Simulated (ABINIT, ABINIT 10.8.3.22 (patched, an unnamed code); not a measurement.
## K2LiAlH6 (Fm-3m): G0W0 with ABINIT, start to end

How does a plane-wave GW calculation on K2LiAlH6 (Fm-3m) run from the first input to the gap?

Method: LDA and many-body steps on it, plane waves, in ABINIT 10.8.3.22 (patched build).

## Step 1: The starting structure

It takes space group Fm-3m (No. 225, cubic). Conventional cell: a = 7.761 Å, b = 7.761 Å, c = 7.761 Å, α = 90.00°, β = 90.00°, γ = 90.00°. K has 12 H at 2.75 Å nearest. Nearest to Li lie 6 H at 2.11 Å. Al has 6 H at 1.77 Å nearest. Nearest to H lie 1 Al at 1.77 Å and 1 Li at 2.11 Å and 4 H at 2.50 Å and 4 K at 2.75 Å. Farther neighbours are not listed.

The cell and positions are those that the Materials Project relaxed with its own functionals (PBE, PBE+U or r2SCAN), kept fixed.

## Step 2: Ground state

This step: ABINIT 10.8.3.22 (patched build); DFT, LDA, plane waves, norm-conserving pseudopotentials.

The ground-state density comes first.

The input, run.abi:

```
acell 3*1.0 Angstrom
rprim 
  -0.000000000000 3.880349530400 3.880349530400
  3.880349530400 0.000000000000 3.880349530400
  3.880349530400 3.880349530400 0.000000000000
ntypat 4
znucl 19 3 13 1
natom 10
typat 1 1 2 3 4 4 4 4 4 4
xred 
  0.750000000000 0.750000000000 0.750000000000
  0.250000000000 0.250000000000 0.250000000000
  0.500000000000 0.500000000000 0.500000000000
  0.000000000000 -0.000000000000 -0.000000000000
  0.772107360000 0.227892640000 0.227892640000
  0.772107360000 0.227892640000 0.772107360000
  0.227892640000 0.772107360000 0.772107360000
  0.227892640000 0.772107360000 0.227892640000
  0.227892640000 0.227892640000 0.772107360000
  0.772107360000 0.772107360000 0.227892640000
pp_dirpath "pseudos"
pseudos "K.upf, Li.upf, Al.upf, H.upf"
ecut 33
ngkpt 6 6 6
nshiftk 1
shiftk 0 0 0
kptopt 1
chksymbreak 0
nband 24
occopt 1
tolvrs 1e-10
nstep 60
prtwf 0
optforces 0
optstress 0
indata_prefix "in"
outdata_prefix "out"
tmpdata_prefix "tmp"
```

Run with:

```sh
$ abinit run.abi > log
```

Numbers of over 12 decimals in the logs are rounded to 6 here.

Output:

```text
.Version 10.8.3.22 of ABINIT. v10.8.2 released Aug 2026.

 Symmetries : space group Fm -3 m (#225); Bravais cF (face-center cubic)
================================================================================
 Values of the parameters that define the memory need of the present run
     intxc =       0    ionmov =       0      iscf =       7    lmnmax =       6
     lnmax =       6     mgfft =      54  mpssoang =       3    mqgrid =    3001
     natom =      10  nloc_mem =       1    nspden =       1   nspinor =       1
    nsppol =       1      nsym =      48    n1xccc =    2501    ntypat =       4
    occopt =       1   xclevel =       1
-    mband =          24        mffmem =           1         mkmem =          16
       mpw =        7169          nfft =      157464          nkpt =          16
================================================================================
  Rough estimation (10% accuracy) of disk space for files :
================================================================================

--------------------------------------------------------------------------------
------------- Echo of variables that govern the present computation ------------
--------------------------------------------------------------------------------
 -outvars: echo values of preprocessed input variables --------
            acell      1.8897261259E+00  1.8897261259E+00  1.8897261259E+00 Bohr

      chksymbreak           0
             ecut      3.30000000E+01 Hartree
-          fftalg         112

              ixc       -1012
              kpt      0.00000000E+00  0.00000000E+00  0.00000000E+00
                       1.66666667E-01  0.00000000E+00  0.00000000E+00
                       3.33333333E-01  0.00000000E+00  0.00000000E+00
                       5.00000000E-01  0.00000000E+00  0.00000000E+00
                       1.66666667E-01  1.66666667E-01  0.00000000E+00
                       3.33333333E-01  1.66666667E-01  0.00000000E+00
                       5.00000000E-01  1.66666667E-01  0.00000000E+00
                      -3.33333333E-01  1.66666667E-01  0.00000000E+00
                      -1.66666667E-01  1.66666667E-01  0.00000000E+00
   [... 5 further rows ...]
                      -3.33333333E-01  3.33333333E-01  1.66666667E-01
                      -3.33333333E-01  5.00000000E-01  1.66666667E-01
         kptrlatt        6    0    0      0    6    0      0    0    6
          kptrlen      6.22208533E+01
P           mkmem          16
            natom          10
            nband          24
            ngfft          54      54      54
             nkpt          16
            nstep          60
             nsym          48
           ntypat           4
              occ      2.000000  2.000000  2.000000  2.000000  2.000000  2.000000
                       2.000000  2.000000  2.000000  2.000000  2.000000  2.000000
                       2.000000  2.000000  2.000000  0.000000  0.000000  0.000000
                       0.000000  0.000000  0.000000  0.000000  0.000000  0.000000
        optforces           0
        optstress           0
            prtwf           0
            rprim     -0.0000000000E+00  3.8803495304E+00  3.8803495304E+00
[...]
spgroup         225

           tolvrs      1.00000000E-10

             xred      7.5000000000E-01  7.5000000000E-01  7.5000000000E-01
[...]
znucl       19.00000    3.00000   13.00000    1.00000

================================================================================

 chkinp: Checking input parameters for consistency.

================================================================================
== DATASET  1 ==================================================================
-   mpi_nproc: 1, omp_nthreads: -1 (-1 if OMP is not activated)

--- !DatasetInfo
iteration_state: {dtset: 1, }
dimensions: {natom: 10, nkpt: 16, mband: 24, nsppol: 1, nspinor: 1, nspden: 1, mpw: 7169, }
cutoff_energies: {ecut:  33.0, pawecutdg:  -1.0, }
electrons: {nelect:   3.00000000E+01, charge:   0.00000000E+00, occopt:   1.00000000E+00, tsmear:   1.00000000E-02, }

 Real(R)+Recip(G) space primitive vectors, cartesian coordinates (Bohr,Bohr^-1):
 R(1)=  0.0000000  7.3327979  7.3327979  G(1)= -0.0681868  0.0681868  0.0681868
 R(2)=  7.3327979  0.0000000  7.3327979  G(2)=  0.0681868 -0.0681868  0.0681868
 R(3)=  7.3327979  7.3327979  0.0000000  G(3)=  0.0681868  0.0681868 -0.0681868
 Unit cell volume ucvol=  7.8856798E+02 bohr^3
 Angles (23,13,12)=  6.00000000E+01  6.00000000E+01  6.00000000E+01 degrees

 getcut: wavevector=  0.0000  0.0000  0.0000  ngfft=  54  54  54
         ecut(hartree)=     33.000   => boxcut(ratio)=   2.01435

--- Pseudopotential description ------------------------------------------------
- K Generated using ONCVPSP code by D. R. Hamann
- 19.00000   9.00000  180309                  znucl, zion, pspdat
12 -1012 2 -1 2170                            pspcod,pspxc,lmax,lloc,mmax
     nproj     2     2     2
  pspatm : epsatm=    8.21740868
         --- l  ekb(1:nproj) -->
[...]
pspatm: atomic psp has been read  and splines computed

- Li Generated using ONCVPSP code by D. R. Hamann
-  3.00000   3.00000  180309                  znucl, zion, pspdat
12 -1012 1 -1 1944                            pspcod,pspxc,lmax,lloc,mmax
     nproj     2     2     0
[...]
12 -1012 2 -1 1854                            pspcod,pspxc,lmax,lloc,mmax
     nproj     2     2     2
  pspatm : epsatm=    0.57439143
         --- l  ekb(1:nproj) -->
[...]
pspatm: atomic psp has been read  and splines computed

- H Generated using ONCVPSP code by D. R. Hamann
-  1.00000   1.00000  180309                  znucl, zion, pspdat
12 -1012 1 -1 1180                            pspcod,pspxc,lmax,lloc,mmax
     nproj     2     1     0
  pspatm : epsatm=    0.35439867
         --- l  ekb(1:nproj) -->
[...]
1   -0.275071
 pspatm: atomic psp has been read  and splines computed

   6.52492599E+02                                ecore*ucvol(ha*bohr**3)
--------------------------------------------------------------------------------

_setup2: Arith. and geom. avg. npw (full set) are    7141.634    7141.626

================================================================================

--- !BeginCycle
iteration_state: {dtset: 1, }
solver: {iscf: 7, nstep: 60, nline: 4, wfoptalg: 0, }
tolerances: {tolvrs: 1.00E-10, }

     iter   Etot(hartree)      deltaE(h)  residm     vres2
 ETOT  1  -72.799993934388    -7.280E+01 4.508E-02 4.330E+02
 ETOT  2  -72.885244662283    -8.525E-02 1.078E-02 6.674E+00
 ETOT  3  -72.885533958241    -2.893E-04 6.821E-03 1.319E+00
 ETOT  4  -72.885606689692    -7.273E-05 2.593E-03 3.814E-02
 ETOT  5  -72.885610186203    -3.497E-06 2.306E-03 4.760E-03
 ETOT  6  -72.885610495351    -3.091E-07 7.498E-04 1.971E-05
 ETOT  7  -72.885610497872    -2.521E-09 5.507E-04 5.313E-07
 ETOT  8  -72.885610497972    -1.000E-10 2.228E-04 2.384E-08
 ETOT  9  -72.885610497969     2.274E-12 1.266E-04 3.658E-10
 ETOT 10  -72.885610497972    -2.785E-12 1.086E-04 4.194E-12

 At SCF step   10       vres2   =  4.19E-12 < tolvrs=  1.00E-10 =>converged.

--- !ResultsGS
iteration_state: {dtset: 1, }
comment   : Summary of ground state results
lattice_vectors:
- [ -0.0000000,   7.3327979,   7.3327979, ]
- [  7.3327979,   0.0000000,   7.3327979, ]
- [  7.3327979,   7.3327979,   0.0000000, ]
lattice_lengths: [  10.37014,   10.37014,   10.37014, ]
lattice_angles: [ 60.000,  60.000,  60.000, ] # degrees, (23, 13, 12)
lattice_volume:   7.8856798E+02
convergence: {deltae: -2.785E-12, res2:  4.194E-12, residm:  1.086E-04, diffor:  0.000E+00, }
etotal    :  -7.28856105E+01
entropy   :   0.00000000E+00
fermie    :   8.08655080E-02
cartesian_stress_tensor: null
pressure_GPa: null
xred      :
- [  7.5000E-01,   7.5000E-01,   7.5000E-01,  K]
- [  2.5000E-01,   2.5000E-01,   2.5000E-01,  K]
- [  5.0000E-01,   5.0000E-01,   5.0000E-01, Li]
- [  0.0000E+00,   0.0000E+00,   0.0000E+00, Al]
- [  7.7211E-01,   2.2789E-01,   2.2789E-01,  H]
- [  7.7211E-01,   2.2789E-01,   7.7211E-01,  H]
- [  2.2789E-01,   7.7211E-01,   7.7211E-01,  H]
- [  2.2789E-01,   7.7211E-01,   2.2789E-01,  H]
- [  2.2789E-01,   2.2789E-01,   7.7211E-01,  H]
- [  7.7211E-01,   7.7211E-01,   2.2789E-01,  H]
cartesian_forces: null
force_length_stats: {min: null, max: null, mean: null, }

 Integrated electronic density in atomic spheres:
 ------------------------------------------------
 Atom  Sphere_radius  Integrated_density
[...]
================================================================================

 ----iterations are completed or convergence reached----

 Mean square residual over all n,k,spin=   93.285E-08; max=  10.865E-05
 reduced coordinates (array xred) for   10 atoms
[...]
0.772107360000      0.227892640000      0.772107360000
       0.227892640000      0.772107360000      0.772107360000
       0.227892640000      0.772107360000      0.227892640000
       0.227892640000      0.227892640000      0.772107360000
       0.772107360000      0.772107360000      0.227892640000
 rms dE/dt=  0.0000E+00; max dE/dt=  0.0000E+00; dE/dt below (all hartree)
    1       0.000000000000      0.000000000000      0.000000000000
    2       0.000000000000      0.000000000000      0.000000000000
    3       0.000000000000      0.000000000000      0.000000000000
    4       0.000000000000      0.000000000000      0.000000000000
    5       0.000000000000      0.000000000000      0.000000000000
    6       0.000000000000      0.000000000000      0.000000000000
    7       0.000000000000      0.000000000000      0.000000000000
    8       0.000000000000      0.000000000000      0.000000000000
    9       0.000000000000      0.000000000000      0.000000000000
   10       0.000000000000      0.000000000000      0.000000000000

 cartesian coordinates (angstrom) at end:
[...]
6      3.880350     5.992093     3.880350
    7      5.992093     3.880350     3.880350
    8      3.880350     1.768606     3.880350
    9      3.880350     3.880350     1.768606
   10      3.880350     3.880350     5.992093
 length scales=  1.889726125908  1.889726125908  1.889726125908 bohr
              =  1.000000000000  1.000000000000  1.000000000000 angstroms
 prteigrs : about to open file out_EIG
 Fermi (or HOMO) energy (hartree) =   0.08087   Average Vxc (hartree)=  -0.32890
 Eigenvalues (hartree) for nkpt=  16  k points:
 kpt#   1, nband= 24, wtk=  0.00463, kpt=  0.0000  0.0000  0.0000 (reduced coord)
  -1.54991   -0.97939   -0.97726   -0.38517   -0.38517   -0.38517   -0.37803   -0.37803
  -0.37803   -0.17227   -0.02700   -0.02700   -0.02700    0.05986    0.05986    0.16004
   0.26981    0.26981    0.26981    0.29146    0.29146    0.29146    0.37182    0.37190
 prteigrs : prtvol=0 or 1, do not print more k-points.

--- !EnergyTerms
iteration_state     : {dtset: 1, }
comment             : Components of total free energy in Hartree
kinetic             :  2.98856632056693E+01
hartree             :  1.54514037909916E+01
xc                  : -1.72556833283564E+01
Ewald energy        : -4.68009252433050E+01
psp_core            :  8.27439883161490E-01
local_psp           : -5.89489067032401E+01
non_local_psp       :  3.95539789710716E+00
total_energy        : -7.28856104979721E+01
total_energy_eV     : -1.98331849903445E+03
band_energy         : -1.18961083791517E+01

== END DATASET(S) ==============================================================
================================================================================

 -outvars: echo values of variables after computation  --------
           etotal     -7.2885610498E+01
            nband          24
             nkpt          16
          spgroup         225
 [... the other variables as echoed above ...]

 Calculation completed.
```

The job ended after 91 s (1 MPI rank of Arm Neoverse V2, shared host; peak memory 0.13 GiB).

This step gave:

```yaml
total_energy: -1983.3185 eV
gap: 2.154 eV
k_of_the_valence_top: 0.5, 0.5, 0
k_of_the_conduction_bottom: 0, 0, 0
least_direct_gap: 2.726 eV
```

The gap is indirect, with the least direct gap 0.57 eV higher.

(Part 1 of 3 ends here.)

[Paths, hosts, dates, memory and timing lines, banners, echoed tables and standing remarks are left out of the program output.]

[Logs are printed without paths, hosts, clocks, repeated set-up lines and the standing remarks that a program may print on its own settings, such as how far it seeks lower states.]

[Runs of the session that timed out or met a known fault of the program may be left out.]

[Hosts, paths, dates, database ids (printed as entryN), source tags and the programs' standing remarks are cut or masked in the printed files.]

[G0W0 gaps are taken among the corrected bands and points alone; a level outside them can change the order at an edge.]

[Where the unnamed code stands beside ABINIT at settings called matched, ABINIT's density can come from a denser mesh and the files from another edition; pairs whose starting gaps differed by over 0.03 eV were left out, so agreement reads better than it is.]
